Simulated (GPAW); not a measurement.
# Cost against accuracy in the optics of C, part 2 of 2

Aim: to see which settings the spectrum of C depends on, and what each costs.

GPAW 26.7.0; DFT, PBE, plane-wave PAW (GPAW data sets), scalar-relativistic, RPA, optical limit.

So far, electronic dielectric constant ε∞, mean over x, y and z (by symmetry where fewer were run): step 3 (dielectric function, RPA) 5.78.

### 7. ALDA kernel with scissors of 0.5 eV

Level of this step: DFT, PBE, plane-wave PAW (GPAW data sets), scalar-relativistic, linear-response TDDFT with the ALDA kernel, optical limit (GPAW).

Input file df.py:

```python
from gpaw.response.df import DielectricFunction

df = DielectricFunction('full.gpw', frequencies={'type': 'nonlinear', 'domega0': 0.03, 'omega2': 8},
                        ecut=70,
                        eta=0.12,
                        nbands=14,
                        eshift=0.5,
                        txt='df.txt')
for direction in ['x']:
    df.get_dielectric_function(xc='ALDA', direction=direction, filename=f'df_{direction}.csv')
```

On the command line:

```bash
$ OMP_NUM_THREADS=1 python df.py
```

Log:

```text
Using integrator: PointIntegrator
NonLinearFrequencyDescriptor(from 0.000 to 65.392 eV, 498 points)
Nonperiodic BCs:  [False False False]
Using integrator: PointIntegrator
NonLinearFrequencyDescriptor(from 0.000 to 65.392 eV, 498 points)
Nonperiodic BCs:  [False False False]

Calculating chi0 body with:
    Ground state adapter containing:
    Number of spins: 1
    Number of kpoints: 8000
    Number of irreducible kpoints: 256
    Number of completely occupied states: 4
    Number of partially occupied states: 4

    Linear response parametrization:
    q_c: [0.0, 0.0, 0.0]
[...]
Calculating chi0 optical extensions with:
    Ground state adapter containing:
    Number of spins: 1
    Number of kpoints: 8000
    Number of irreducible kpoints: 256
    Number of completely occupied states: 4
    Number of partially occupied states: 4

    Linear response parametrization:
    Number of frequency points: 498
    Planewave cutoff: 70.0
    Number of bands: 14
    Number of planewaves: 15
    Broadening (eta): 0.12
Integrating chi0 head and wings.

Symmetries of q_c:
    Direct symmetries (Uq -> q): 24
    Indirect symmetries (TUq -> q): 24
In total 48 allowed symmetries.

256 groups of equivalent kpoints. 96.8% reduction.

Integral kind: spectral function wings
```

The job ended after 5.2 s (1 thread of Arm Neoverse V1, shared host; peak memory 0.2 GiB).

Numbers from this step:

```
electronic dielectric constant ε∞, mean over x, y and z (by symmetry where fewer were run) : 5.622
main peak of Im epsilon, first axis                                                        : 12.03 eV
```

The Im ε has structure finer than the step of the table below, so its rows give means over 0.5 eV, whole bins alone (the curve runs from 0 to 14.0 eV). Peaks (eV: height): base run 11.56: 24.2, 12.92: 10.9; ALDA kernel with scissors of 0.5 eV 12.02: 24.2, 13.43: 10.9.

The runs together. The Im ε by photon energy; means over each step:

| photon energy (eV) | base run | ALDA kernel with scissors of 0.5 eV |
| --- | --- | --- |
| 0.5 | 0.00520 | 0.00452 |
| 1.0 | 0.0106 | 0.00919 |
| 1.5 | 0.0164 | 0.0142 |
| 2.0 | 0.0230 | 0.0197 |
| 2.5 | 0.0306 | 0.0260 |
| 3.0 | 0.0400 | 0.0335 |
| 3.5 | 0.0523 | 0.0428 |
| 4.0 | 0.0696 | 0.0551 |
| 4.5 | 0.0975 | 0.0726 |
| 5.0 | 0.158 | 0.101 |
| 5.5 | 0.490 | 0.162 |
| 6.0 | 1.62 | 0.502 |
| 6.5 | 2.52 | 1.66 |
| 7.0 | 2.78 | 2.58 |
| 7.5 | 3.33 | 2.85 |
| 8.0 | 3.80 | 3.41 |
| 8.5 | 4.31 | 3.89 |
| 9.0 | 5.07 | 4.41 |
| 9.5 | 5.80 | 5.19 |
| 10.0 | 7.66 | 5.92 |
| 10.5 | 9.91 | 7.84 |
| 11.0 | 18.8 | 10.1 |
| 11.5 | 20.5 | 19.2 |
| 12.0 | 9.99 | 20.6 |
| 12.5 | 8.13 | 9.94 |
| 13.0 | 9.69 | 8.18 |
| 13.5 | 5.85 | 9.64 |

ε∞ goes from 5.78 to 5.62 and the main peak goes from 11.5 to 12.0 eV, at about the same cost with the bands' step included (this step alone took 5.2 s, against 4.9 s). Kernel and scissors change together here, so their effects are mixed.

### 8. ALDA kernel with scissors of 1 eV

ALDA on top of RPA lets exchange and correlation respond too.

Edit df.py of step 7 so:

```diff
@@ -6,3 +6,3 @@
                         nbands=14,
-                        eshift=0.5,
+                        eshift=1,
                         txt='df.txt')
```

On the command line:

```bash
$ OMP_NUM_THREADS=1 python df.py
```

Log:

```text
Using integrator: PointIntegrator
NonLinearFrequencyDescriptor(from 0.000 to 65.392 eV, 498 points)
Nonperiodic BCs:  [False False False]
Using integrator: PointIntegrator
NonLinearFrequencyDescriptor(from 0.000 to 65.392 eV, 498 points)
Nonperiodic BCs:  [False False False]

Calculating chi0 body with:
    Ground state adapter containing:
    Number of spins: 1
    Number of kpoints: 8000
    Number of irreducible kpoints: 256
    Number of completely occupied states: 4
    Number of partially occupied states: 4

    Linear response parametrization:
    q_c: [0.0, 0.0, 0.0]
[...]
Calculating chi0 optical extensions with:
    Ground state adapter containing:
    Number of spins: 1
    Number of kpoints: 8000
    Number of irreducible kpoints: 256
    Number of completely occupied states: 4
    Number of partially occupied states: 4

    Linear response parametrization:
    Number of frequency points: 498
    Planewave cutoff: 70.0
    Number of bands: 14
    Number of planewaves: 15
    Broadening (eta): 0.12
Integrating chi0 head and wings.

Symmetries of q_c:
    Direct symmetries (Uq -> q): 24
    Indirect symmetries (TUq -> q): 24
In total 48 allowed symmetries.

256 groups of equivalent kpoints. 96.8% reduction.

Integral kind: spectral function wings
```

Elapsed: 5.1 s, on 1 thread; peak memory 0.2 GiB.

Numbers from this step:

| Quantity | Value |
| --- | --- |
| electronic dielectric constant ε∞, mean over x, y and z (by symmetry where fewer were run) | 5.433 |
| main peak of Im epsilon, first axis | 12.52 eV |

The Im ε has structure finer than the step of the table below, so its rows give means over 0.5 eV, whole bins alone (the curve runs from 0 to 14.0 eV). Peaks (eV: height): base run 11.56: 24.2, 12.92: 10.9; ALDA kernel with scissors of 1 eV 12.50: 24.0.

The runs together. The Im ε by photon energy; means over each step:

| photon energy (eV) | base run | ALDA kernel with scissors of 1 eV |
| --- | --- | --- |
| 0.5 | 0.00520 | 0.00390 |
| 1.0 | 0.0106 | 0.00792 |
| 1.5 | 0.0164 | 0.0122 |
| 2.0 | 0.0230 | 0.0168 |
| 2.5 | 0.0306 | 0.0220 |
| 3.0 | 0.0400 | 0.0281 |
| 3.5 | 0.0523 | 0.0354 |
| 4.0 | 0.0696 | 0.0445 |
| 4.5 | 0.0975 | 0.0566 |
| 5.0 | 0.158 | 0.0740 |
| 5.5 | 0.490 | 0.102 |
| 6.0 | 1.62 | 0.164 |
| 6.5 | 2.52 | 0.504 |
| 7.0 | 2.78 | 1.66 |
| 7.5 | 3.33 | 2.59 |
| 8.0 | 3.80 | 2.85 |
| 8.5 | 4.31 | 3.41 |
| 9.0 | 5.07 | 3.89 |
| 9.5 | 5.80 | 4.40 |
| 10.0 | 7.66 | 5.19 |
| 10.5 | 9.91 | 5.92 |
| 11.0 | 18.8 | 7.84 |
| 11.5 | 20.5 | 10.2 |
| 12.0 | 9.99 | 19.2 |
| 12.5 | 8.13 | 20.6 |
| 13.0 | 9.69 | 9.90 |
| 13.5 | 5.85 | 8.20 |

ε∞ goes from 5.78 to 5.43 and the main peak goes from 11.5 to 12.5 eV, at about the same cost with the bands' step included (this step alone took 5.1 s, against 4.9 s). Kernel and scissors change together here, so their effects are mixed.

### 9. Runs side by side

Times include the step that made the bands; memory is that of the last step alone.

Times are for 1 thread of Arm Neoverse V1, shared host. Results by setting:

| no. | run | electronic dielectric constant ε∞, mean over x, y and z (by symmetry where fewer were run) | time | memory (GiB) |
| --- | --- | --- | --- | --- |
| 1 | dielectric function, RPA | 5.779 | 32 s | 0.17 |
| 2 | scissors of 2 eV | 5.061 | 32 s | 0.17 |
| 3 | scissors of 3 eV | 4.781 | 32 s | 0.17 |
| 4 | ALDA kernel | 5.830 | 32 s | 0.2 |
| 5 | ALDA kernel with scissors of 0.5 eV | 5.622 | 32 s | 0.2 |
| 6 | ALDA kernel with scissors of 1 eV | 5.433 | 32 s | 0.2 |

### 10. Summary of results

```
electronic dielectric constant ε∞, mean over x, y and z (by symmetry where fewer were run) (RPA) : 5.78
main peak of Im epsilon, first axis                                                              : 11.5 eV
```

What this shows: ε∞ moves most in “scissors of 3 eV” (-17 %), “scissors of 2 eV” (-12 %) and “ALDA kernel with scissors of 1 eV” (-6 %). It changes by under 1 % in “ALDA kernel”. On the mesh the gap is 4.14 eV and the least direct gap 5.60 eV, so on this mesh the band edges lie at different points. Across the runs of step 9 the electronic dielectric constant ε∞, mean over x, y and z (by symmetry where fewer were run) runs from 4.78 (scissors of 3 eV) to 5.83 (ALDA kernel). In the base spectrum excitons and phonon-assisted transitions are missing; PBE gaps are as a rule too small, which pulls the onset down and ε∞ up. The sum runs over mesh points, so small or evenly spaced maxima can still be ripples of the mesh.

[Machine, clock and banner lines and Python warnings are left out of the logs.]

[Logs are printed without paths, hosts, clocks, repeated set-up lines and the standing remarks that a program may print on its own settings, such as how far it seeks lower states.]

[Hosts, paths, dates, database ids (printed as entryN), source tags and the programs' standing remarks are cut or masked in the printed files.]
